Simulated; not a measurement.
# EuMn2P2: which magnetic order is lowest, part 2 of 2

Aim: find out whether EuMn2P2 carries moments, and which collinear order costs least.

Plane-wave spin-polarised DFT; first run at PBE with U = 6 eV on Eu f; each input names its own settings.

So far, largest site moment (μB): step 2 (run 1 (ferro +++)) 6.88.

In doubt: warnings of the run leave room for a lower electronic state (step 4), so energies may not be the lowest and differences between runs may mislead; couplings from runs with rigid moments are approximate, which bears on exchange couplings and what follows from them.

### 3. Run 2 (ferri ++−)

Level of this step: PBE with U = 6 eV on Eu f; plane-wave spin-polarised DFT, collinear, default PAW files, self-consistent single point.

Opposed moments come next; the k mesh has the same density, so that energies compare.

Contents of input.yaml:

```yaml
crystal:
  lattice:
    - [4.143, 0.0, 0.0]
    - [-2.0715, 3.5879432479, 0.0]
    - [0.0, 0.0, 7.034]
  atoms:
    - { symbol: Eu, position: [0.0, 0.0, 0.0], spin: 7.0 }
    - { symbol: Mn, position: [0.3333333333, 0.6666666667, 0.62], spin: 3.5 }
    - { symbol: Mn, position: [0.6666666667, 0.3333333333, 0.38], spin: -3.5 }
    - { symbol: P, position: [0.3333333333, 0.6666666667, 0.26] }
    - { symbol: P, position: [0.6666666667, 0.3333333333, 0.74] }
magnetization:
  spin_polarized: true
kpoints:
  mp_grid: { grid: [10, 10, 6] }
hamiltonian:
  xc: pbe
  hubbard:
    sites: [{ species: Eu, l: f, u_eff: 6.0 }]
    projectors: ortho-atomic
scf:
  occupations: { method: fermi_dirac, width: 0.1 }
checkpoint:
  write: ground.run
  compress: false
  write_wavefunctions: false
  write_every: 100000
output:
  write_density: true
  write_potential: true
  elf: true
  volumetric_format: npy
```

The run is started by

```sh
$ dft run input.yaml --threads 4 --pin off --max-ram 8192MiB --backend cpu --events-out ev --progress --plain --runs-dir out
```

Numbers of over 12 decimals in the logs are rounded to 6 here.

Log:

```text
[...]
Crystal: 5 atoms, lattice volume = 104.559 Å³
Basis set: ecut = 420 eV, 2027 PW (Γ)
Bands: 43, of which v1, the nominal top of the filled ones, is band 29 counted from 1 (28 counted from 0)
Symmetry: 6 space group operations
[...]
k-points: 72 of 600 (time reversal used)
[...]
Starting moments: Σ|m| = 7 μB on 2 of 5 sites
[...]
SCF iter   1: F=—  HF=-18076.719289 eV  |F-HF|=—  |Δ(HF+E_count)|=         —  Δρ=4.00e-2 (↑4.00e-2 ↓3.15e-2)  dr2=2.03e0  dr2_m=7.52e-1  M=6.919 μB ∫|m|=14.525 μB  β_m=0.30  ethr=3.10e-3  ⟨swp⟩=6.0  Hψ=24919  notcnv=0  defer=18
[...]
SCF iter  11: F=-18078.524389 eV  HF=-18078.524389 eV  |F-HF|=4.62e-8  |Δ(HF+E_count)|=   5.20e-9  Δρ=3.41e-6 (↑3.41e-6 ↓2.63e-6)  dr2=5.49e-8  dr2_m=5.09e-10  M=7.015 μB ∫|m|=15.330 μB  ethr=1.75e-10  ⟨swp⟩=5.7  Hψ=18730  notcnv=0
SCF 1 converged in 11 iterations: F = -18078.524389 eV  dr2 = 5.49e-8
[...]
SCF converged after 22 iterations (11 of them in the search for the orbital order of the open f shells)
Magnetization: 7.0153 μB (32.0076 up, 24.9924 down)
Absolute magnetization: 15.3302 μB (∫|ρ↑−ρ↓|, with the PAW one-centre terms)
[...]
Per-site moments (μB) at R_I (Å): [(6.855950, 1.242039), (3.671162, 1.044549), (-3.677784, 1.044549), (-0.016978, 1.044549), (-0.029397, 1.044549)]
Free energy (F): -18078.524389 eV
[...]
Internal energy: -18078.474280 eV  (E = F + TS)
E sigma→0 (E₀):  -18078.499334 eV
Entropy (-TS):   -0.050109 eV (-10.022 meV/atom)
Fermi energy:    10.245659 eV
[...]
--- Band table (eV; the first three rows and the last of 144) ---
  k-point 0 ↑: bands = [... 25 lower, 8.6197, 8.7062, 8.7214, 8.7214, 9.8111, 10.5147, 10.5147, 11.0637, ... 10 higher]
  k-point 1 ↑: bands = [... 25 lower, 8.6383, 8.7062, 8.7584, 8.7584, 9.6259, 10.4286, 10.4286, 11.0678, ... 10 higher]
  k-point 2 ↑: bands = [... 25 lower, 8.6939, 8.7062, 8.8612, 8.8612, 9.2438, 10.2448, 10.2448, 11.0988, ... 10 higher]
  k-point 71 ↓: bands = [... 25 lower, 10.7008, 10.9426, 11.3096, 11.7483, 11.9416, 13.7812, 13.9944, 15.0934, ... 10 higher]
Occupation matrices written to <dir>
```

Run time: 42 s. Hardware: 4 threads of Arm Neoverse V2, shared host; peak memory 0.89 GiB; 2.7 min of CPU time.

Site moment by atom:

| atom | site moment (μB) |
| --- | --- |
| Eu1 | 6.86 |
| Mn2 | 3.67 |
| Mn3 | -3.68 |
| P4 | -0.02 |
| P5 | -0.03 |

The run ends ferrimagnetic, with moments up to 6.86 μB, 132 meV an atom below the first run in free energy.

Spin density in the ac plane at fractional y = 0.333, with atoms of Mn and P within 0.2 Å of it.

Values in e/Å³, 23 rows by 14 columns, each cell a mean:
```
 0.0  0.0  0.0  0.0  0.0  0.0  0.0  0.0  0.0  0.0  0.0  0.0  0.0  0.0
 0.0  0.0  0.0  0.0  0.0  0.0  0.0  0.0  0.0  0.0  0.0  0.0  0.0  0.0
 0.0  0.0  0.0  0.0  0.0  0.0  0.0  0.0  0.0  0.0  0.0  0.0  0.0  0.0
 0.0  0.0  0.0  0.0  0.0  0.0  0.0  0.0  0.0  0.0  0.0  0.0  0.0  0.0
 0.0  0.0  0.0  0.0  0.0  0.0  0.0  0.0  0.0  0.0  0.0  0.0  0.0  0.0
 0.0  0.0  0.0  0.0  0.0  0.0  0.0  0.0  0.0  0.0  0.0  0.0  0.0  0.0
 0.0  0.0  0.0  0.0  0.0  0.0  0.0  0.0  0.0  0.0  0.0  0.0  0.0  0.0
 0.0  0.1  0.1  0.1  0.0  0.0  0.0  0.0  0.0  0.0  0.0  0.0  0.0  0.0
 0.0  0.1  0.1  0.1  0.0  0.0  0.0  0.0  0.0  0.0  0.0  0.0  0.0  0.0
 0.0  0.1  0.1  0.1  0.0  0.0  0.0  0.0  0.0  0.0  0.0  0.0  0.0  0.0
 0.0  0.0  0.0  0.0  0.0  0.0  0.0  0.0 -0.1 -0.1 -0.1  0.0  0.0  0.0
 0.0  0.0  0.0  0.0  0.0  0.0 -0.1 -0.1 -0.3 -0.5 -0.4 -0.2 -0.1  0.0
 0.0  0.0  0.0  0.0  0.0  0.0 -0.2 -0.4 -1.5 -2.5 -1.8 -0.7 -0.2 -0.1
 0.0  0.0  0.0  0.0  0.0 -0.1 -0.2 -0.8 -3.4 -6.0 -4.3 -1.5 -0.3 -0.1
 0.0  0.0  0.0  0.0  0.0  0.0 -0.2 -0.7 -3.2 -5.5 -4.0 -1.4 -0.3 -0.1
 0.0  0.0  0.0  0.0  0.0  0.0 -0.1 -0.4 -1.3 -2.1 -1.5 -0.6 -0.2 -0.1
 0.0  0.0  0.0  0.0  0.0  0.0 -0.1 -0.1 -0.3 -0.4 -0.3 -0.2 -0.1  0.0
 0.0  0.0  0.0  0.0  0.0  0.0  0.0 -0.1 -0.1 -0.1 -0.1 -0.1  0.0  0.0
 0.0  0.0  0.0  0.0  0.0  0.0  0.0  0.0  0.0  0.0  0.0  0.0  0.0  0.0
 0.0  0.0  0.0  0.0  0.0  0.0  0.0  0.0  0.0  0.0  0.0  0.0  0.0  0.0
 0.0  0.0  0.0  0.0  0.0  0.0  0.0  0.0  0.0  0.0  0.0  0.0  0.0  0.0
 0.0  0.0  0.0  0.0  0.0  0.0  0.0  0.0  0.0  0.0  0.0  0.0  0.0  0.0
 0.0  0.0  0.0  0.0  0.0  0.0  0.0  0.0  0.0  0.0  0.0  0.0  0.0  0.0
```
Columns run along a (4.1 Å), rows up along c (7.0 Å). Atoms in or near the plane, at fractional coordinates: Mn at (0.67, 0.38), P at (0.67, 0.74).

Valence density in the ac plane at fractional y = 0.333, with atoms of Mn and P within 0.2 Å of it. It is the smooth field of the valence electrons, not physical close to the nuclei.

Ten steps, logarithmic in the rise over the least value, from '_' (0 e/Å³) to '@' (23 e/Å³), each cell a mean:
```
__......____________________
________________........____
____________....::::::....__
__________....::::::::::....
__________..::::::..::::::..
..________..::::..__..::::..
..______....::::::....::::..
..________..::::::::::::::..
__________....::::::::::....
____________......::......__
______________....::::....__
____________..::--====::..__
____________..==##%%##++::..
__________..::++%%@@@@##--..
..__..__....::++%%@@@@**--..
..............--**####++::..
................------::....
............____........____
__......____________________
____....____________________
____....____________________
__......____________________
__......____________________
```
Columns run along a (4.1 Å), rows up along c (7.0 Å). Atoms in or near the plane, at fractional coordinates: Mn at (0.67, 0.38), P at (0.67, 0.74).

ELF in the ac plane at fractional y = 0.333, with atoms of Mn and P within 0.2 Å of it. It is the smooth field of the valence electrons, not physical close to the nuclei.

Values, 23 rows by 14 columns, each cell a mean:
```
0.10 0.17 0.24 0.21 0.11 0.07 0.11 0.26 0.46 0.53 0.49 0.35 0.14 0.07
0.08 0.10 0.14 0.12 0.08 0.10 0.29 0.54 0.73 0.76 0.74 0.64 0.36 0.15
0.13 0.07 0.06 0.07 0.11 0.26 0.61 0.78 0.85 0.85 0.85 0.82 0.66 0.39
0.31 0.14 0.08 0.10 0.25 0.52 0.78 0.84 0.79 0.72 0.77 0.83 0.80 0.65
0.50 0.26 0.15 0.19 0.43 0.68 0.83 0.79 0.39 0.16 0.29 0.67 0.83 0.76
0.53 0.30 0.18 0.23 0.47 0.70 0.82 0.69 0.09 0.01 0.05 0.46 0.82 0.78
0.47 0.25 0.16 0.20 0.40 0.65 0.80 0.71 0.18 0.03 0.11 0.53 0.80 0.74
0.34 0.18 0.13 0.15 0.29 0.53 0.75 0.78 0.64 0.50 0.59 0.75 0.76 0.64
0.26 0.16 0.13 0.14 0.22 0.40 0.65 0.74 0.77 0.77 0.77 0.76 0.68 0.51
0.23 0.16 0.14 0.14 0.20 0.31 0.47 0.55 0.58 0.59 0.58 0.57 0.49 0.37
0.24 0.19 0.16 0.17 0.22 0.28 0.30 0.27 0.24 0.24 0.24 0.25 0.29 0.29
0.25 0.23 0.21 0.22 0.25 0.24 0.18 0.17 0.27 0.33 0.29 0.20 0.17 0.22
0.26 0.30 0.30 0.30 0.27 0.21 0.16 0.31 0.58 0.69 0.62 0.42 0.18 0.17
0.30 0.39 0.43 0.42 0.33 0.20 0.19 0.44 0.77 0.87 0.80 0.59 0.24 0.16
0.40 0.52 0.57 0.55 0.44 0.25 0.18 0.42 0.75 0.85 0.79 0.57 0.22 0.18
0.52 0.62 0.65 0.64 0.55 0.35 0.17 0.28 0.56 0.67 0.60 0.39 0.17 0.25
0.61 0.68 0.69 0.69 0.63 0.49 0.23 0.16 0.25 0.32 0.28 0.18 0.20 0.39
0.61 0.65 0.66 0.66 0.62 0.53 0.33 0.20 0.16 0.17 0.16 0.17 0.29 0.45
0.46 0.47 0.48 0.48 0.46 0.42 0.33 0.26 0.20 0.19 0.20 0.23 0.31 0.39
0.21 0.21 0.21 0.21 0.21 0.21 0.21 0.20 0.19 0.19 0.19 0.19 0.21 0.21
0.09 0.11 0.12 0.11 0.10 0.09 0.09 0.11 0.13 0.13 0.13 0.12 0.10 0.09
0.09 0.14 0.19 0.17 0.10 0.06 0.05 0.07 0.10 0.12 0.11 0.08 0.05 0.05
0.11 0.20 0.27 0.24 0.13 0.07 0.05 0.09 0.17 0.21 0.18 0.12 0.06 0.05
```
Columns run along a (4.1 Å), rows up along c (7.0 Å). Atoms in or near the plane, at fractional coordinates: Mn at (0.67, 0.38), P at (0.67, 0.74).

### 4. Run 3 (antiferro q=(0,0,1/2) +−+−+−)

Wavevectors q are in fractions of the reciprocal vectors of the first cell as typed.

This order needs a doubled cell of 10 atoms.

input.yaml, the sections that differ from step 3:

```yaml
crystal:
  lattice:
    - [4.143, 0.0, 0.0]
    - [-2.0715, 3.5879432479, 0.0]
    - [0.0, 0.0, 14.068]
  atoms:
    - { symbol: Eu, position: [0.0, 0.0, 0.0], spin: 7.0 }
    - { symbol: Eu, position: [0.0, 0.0, 0.5], spin: -7.0 }
    - { symbol: Mn, position: [0.3333333333, 0.6666666667, 0.31], spin: 3.5 }
    - { symbol: Mn, position: [0.3333333333, 0.6666666667, 0.81], spin: -3.5 }
    - { symbol: Mn, position: [0.6666666667, 0.3333333333, 0.19], spin: 3.5 }
    - { symbol: Mn, position: [0.6666666667, 0.3333333333, 0.69], spin: -3.5 }
    - { symbol: P, position: [0.3333333333, 0.6666666667, 0.13] }
    - { symbol: P, position: [0.3333333333, 0.6666666667, 0.63] }
    - { symbol: P, position: [0.6666666667, 0.3333333333, 0.37] }
    - { symbol: P, position: [0.6666666667, 0.3333333333, 0.87] }
kpoints:
  mp_grid: { grid: [10, 10, 3] }
# magnetization, hamiltonian, scf, checkpoint: as in step 3
# output: removed
```

Log:

```text
[...]
Crystal: 10 atoms, lattice volume = 209.119 Å³
Basis set: ecut = 420 eV, 4055 PW (Γ)
Bands: 86, of which v1, the nominal top of the filled ones, is band 57 counted from 1 (56 counted from 0)
Symmetry: 6 space group operations
[...]
k-points: 36 of 300 (time reversal used)
[...]
Starting moments: Σ|m| = 14 μB on 4 of 10 sites
[...]
Free energy (F): -36155.830796 eV
[...]
Internal energy: -36155.503933 eV  (E = F + TS)
E sigma→0 (E₀):  -36155.667364 eV
Entropy (-TS):   -0.326863 eV (-32.686 meV/atom)
Fermi energy:    10.139795 eV
[...]
Occupation matrices written to <dir>
[key lines of the parts left out:]
SCF converged after 38 iterations (16 of them in the search for the orbital order of the open f shells)
Magnetization: 0.0001 μB (57.0001 up, 56.9999 down)
```

It took 2.2 min on 4 threads; peak memory 1.6 GiB.

Site moment by atom:

| atom | site moment (μB) |
| --- | --- |
| Eu1 | 6.85 |
| Eu2 | -6.85 |
| Mn3 | 3.29 |
| Mn4 | -3.28 |
| Mn5 | 3.26 |
| Mn6 | -3.26 |
| P7 | -0.12 |
| P8 | 0.12 |
| P9 | -0.07 |
| P10 | 0.07 |

The run ends antiferromagnetic, with moments up to 6.85 μB, 10.3 meV an atom below the first run in free energy.

### 5. Run 4 (antiferro q=(0,1/2,1/2) +−+−−+)

The cell is doubled to 10 atoms to hold this order.

This run holds the same structure in another cell (b 4.143 → 8.286 Å, c 14.068 → 8.163 Å, α 90.0 → 59.5°, β 90.0 → 104.7°).

input.yaml, the sections that differ from step 4:

```yaml
crystal:
  lattice:
    - [4.143, 0.0, 0.0]
    - [-4.143, 7.1758864958, 0.0]
    - [-2.0715, 3.5879432479, 7.034]
  atoms:
    - { symbol: Eu, position: [0.0, 0.0, 0.0], spin: 7.0 }
    - { symbol: Eu, position: [0.0, 0.5, 0.0], spin: -7.0 }
    - { symbol: Mn, position: [0.3333333333, 0.0233333333, 0.62], spin: 3.5 }
    - { symbol: Mn, position: [0.3333333333, 0.5233333333, 0.62], spin: -3.5 }
    - { symbol: Mn, position: [0.6666666667, 0.9766666666, 0.38], spin: -3.5 }
    - { symbol: Mn, position: [0.6666666667, 0.4766666666, 0.38], spin: 3.5 }
    - { symbol: P, position: [0.3333333333, 0.2033333333, 0.26] }
    - { symbol: P, position: [0.3333333333, 0.7033333333, 0.26] }
    - { symbol: P, position: [0.6666666667, 0.7966666666, 0.74] }
    - { symbol: P, position: [0.6666666667, 0.2966666666, 0.74] }
kpoints:
  mp_grid: { grid: [10, 5, 10] }
# magnetization, hamiltonian, scf, checkpoint: as in step 4
```

Log:

```text
Engine: dft, aarch64-unknown-linux-gnu
Pseudopotentials: kind: paw
Pseudopotential: Eu, paw, valence charge 17, recommended cutoff 420 eV (normal), Eu.paw
Pseudopotential: Mn, paw, valence charge 15, recommended cutoff 420 eV (normal), Mn.paw
Pseudopotential: P, paw, valence charge 5, recommended cutoff 420 eV (normal), P.paw
Functional definition: PBE
  parameter kappa = 0.804
  parameter beta = 0.066725
  exchange = pbe_x(kappa = kappa, mu = beta*pi^2/3)
  correlation = pbe_c(beta = beta)
Crystal: 10 atoms, lattice volume = 209.119 Å³
[...]
SCF iter   5: F=—  HF=-36156.917710 eV  |F-HF|=—  |Δ(HF+E_count)|=         —  Δρ=1.54e-4 (↑1.54e-4 ↓1.42e-4)  dr2=1.73e-4  dr2_m=3.89e-6  M=-0.001 μB ∫|m|=30.552 μB  β_m=0.40  ethr=7.29e-7  ⟨swp⟩=2.0  Hψ=32641  notcnv=0  defer=185
Mixer restart at iter 5: flushing history
SCF iter   6: F=—  HF=-36156.917713 eV  |F-HF|=—  |Δ(HF+E_count)|=   3.42e-6  Δρ=1.17e-4 (↑1.05e-4 ↓1.17e-4)  dr2=1.40e-4  dr2_m=3.48e-6  M=-0.001 μB ∫|m|=30.553 μB  β_m=0.35  ethr=1.52e-7  ⟨swp⟩=2.0  Hψ=38352  notcnv=0  defer=207
Error: SIGTERM received: cancelled by the caller after 6 completed SCF iterations
```

It took 5 min on 4 threads; peak memory 4.3 GiB.

The run was cut off at its time limit.

The program's message: “Error: SIGTERM received: cancelled by the caller after 6 completed SCF iterations”

### 6. Start 5: antiferro q=(0,1/2,0) +−+−+−

The cell is doubled to 10 atoms to hold this order.

This run holds the same structure in another cell (b 4.143 → 8.286 Å, c 14.068 → 7.034 Å).

input.yaml, the sections that differ from step 5:

```yaml
crystal:
  lattice:
    - [4.143, 0.0, 0.0]
    - [-4.143, 7.1758864958, 0.0]
    - [0.0, 0.0, 7.034]
  atoms:
    - { symbol: Eu, position: [0.0, 0.0, 0.0], spin: 7.0 }
    - { symbol: Eu, position: [0.0, 0.5, 0.0], spin: -7.0 }
    - { symbol: Mn, position: [0.3333333333, 0.3333333334, 0.62], spin: 3.5 }
    - { symbol: Mn, position: [0.3333333333, 0.8333333333, 0.62], spin: -3.5 }
    - { symbol: Mn, position: [0.6666666667, 0.1666666666, 0.38], spin: 3.5 }
    - { symbol: Mn, position: [0.6666666667, 0.6666666666, 0.38], spin: -3.5 }
    - { symbol: P, position: [0.3333333333, 0.3333333334, 0.26] }
    - { symbol: P, position: [0.3333333333, 0.8333333333, 0.26] }
    - { symbol: P, position: [0.6666666667, 0.1666666666, 0.74] }
    - { symbol: P, position: [0.6666666667, 0.6666666666, 0.74] }
kpoints:
  mp_grid: { grid: [10, 5, 6] }
# magnetization, hamiltonian, scf, checkpoint: as in step 5
```

Log:

```text
Engine: dft, aarch64-unknown-linux-gnu
Pseudopotentials: kind: paw
Pseudopotential: Eu, paw, valence charge 17, recommended cutoff 420 eV (normal), Eu.paw
Pseudopotential: Mn, paw, valence charge 15, recommended cutoff 420 eV (normal), Mn.paw
Pseudopotential: P, paw, valence charge 5, recommended cutoff 420 eV (normal), P.paw
Functional definition: PBE
  parameter kappa = 0.804
[...]
Error: SIGTERM received: cancelled ahead of the end of the searches for a lower state and the checks behind the self-consistent cycle: the result that stood is reported, with what was made of it, and may lie above the state on which the run would have ended. A resume of <dir> goes on from the state saved last, or from a result that was left at `state.next`, and makes the searches and checks that nothing else bars: give the resume the same folder of runs
Name the folder of runs with --runs-dir
[key lines of the parts left out:]
SCF converged after 27 iterations (13 of them in the search for the orbital order of the open f shells)
Magnetization: -0.0000 μB (57.0000 up, 57.0000 down)
Free energy (F): -36156.476883 eV
Fermi energy:    10.131998 eV
```

It took 4.9 min on 4 threads; peak memory 3.1 GiB.

The run was cut off at the time limit after its SCF loop had closed; no result of it is taken.

The program's message: “Error: SIGTERM received: cancelled ahead of the end of the searches for a lower state and the checks behind the self-consistent cycle: the result that stood is reported, with what was made of it, and …”

### 7. Energies of the orders

Lowest of the starts tried; no proof of the ground state. Ranking, by row:

| typed order | final state | order kept | energy over the lowest (meV an atom) | energy (meV a magnetic atom) | largest moment (μB) | net moment (μB a cell) | atoms |
| --- | --- | --- | --- | --- | --- | --- | --- |
| ferri ++- | ferrimagnetic | yes | 0 | 0 | 6.856 | 7.015 | 5 |
| antiferro q=(0,0,1/2) +-+-+- | antiferromagnetic | yes | 121.8 | 203 | 6.848 | 0 | 10 |
| ferro +++ | ferromagnetic | yes | 132.1 | 220.2 | 6.878 | 14.26 | 5 |

### 8. Check by the couplings

Couplings from a run on the lowest state (rigid moments), for some of the shells:

| pair | distance (Å) | mean J (meV) | range within the shell (meV) |
| --- | --- | --- | --- |
| Mn–Mn | 2.93 | -43.4 | 0 |
| Eu–Mn | 3.59 | -0.644 | 1.2 |
| Eu–Eu | 4.14 | 0.519 | 0 |
| Mn–Mn | 4.14 | -10.7 | 0.16 |
| Eu–Mn | 4.97 | 0.888 | 0.045 |
| Mn–Mn | 5.07 | -0.925 | 0 |
| Eu–Mn | 5.48 | 0.760 | 0.29 |
| Mn–Mn | 5.86 | -0.572 | 0 |

With E = −Σ J e·e over ordered pairs, summed pair by pair out to 10.15 Å, the orders cost (meV a magnetic atom):

| typed order | self-consistent | from the couplings |
| --- | --- | --- |
| ferri ++- | 0.0 | 0.0 |
| antiferro q=(0,0,1/2) +-+-+- | 203.0 | 176.7 |
| ferro +++ | 220.2 | 183.3 |

### 9. Results

| Property | Result |
| --- | --- |
| lowest state found | ferrimagnetic (typed ferri ++−) |
| largest site moment in that state | 6.86 μB |
| net moment a cell in that state | 7.02 μB |
| next state | antiferromagnetic, 203 meV a magnetic atom higher |

In words: Of the runs that finished, the ferrimagnetic state from the start «ferri ++−» lies lowest, with moments up to 6.86 μB, 203 meV a magnetic atom below the next, an antiferromagnetic state. A coupling run on the lowest state with moments reads a negative rotation (-8.6 meV a cell at q = (0.08, 0.17, 0.00) of its cell, a point of a coarse mesh), so another order, collinear or not, may lie lower; for orders in the ranking the self-consistent energies outweigh this reading. The couplings rank the orders as the self-consistent runs do; the largest miss is 36.9 meV, on an order at 220 meV. Not in the ranking, since the run did not finish: «antiferro q=(0,1/2,1/2) +−+−−+» and «antiferro q=(0,1/2,0) +−+−+−».

What this leaves open: Only free energies at a smearing of 0.1 eV are compared; with states at the Fermi level the differences shift at zero width. Only the starts of this study were tried, which is no proof of the ground state: further patterns and wavevectors are not in the ranking. The cell is a database entry; whether it is the phase that this substance takes at low temperature was not checked, so the results belong to this structure alone. The 4f shell is half filled, so it carries no orbital moment to first order.

[Logs and program files are shortened in this print: banners, set-up blocks, solver, clock and traceback lines can be left out without a mark of their own.]

[Logs are printed without paths, hosts, clocks, repeated set-up lines and the standing remarks that a program may print on its own settings, such as how far it seeks lower states.]

[Hosts, paths, dates, database ids (printed as entryN), source tags and the programs' standing remarks are cut or masked in the printed files.]

[Where a cell is said to come from a database of computed structures, the database is the Materials Project.]
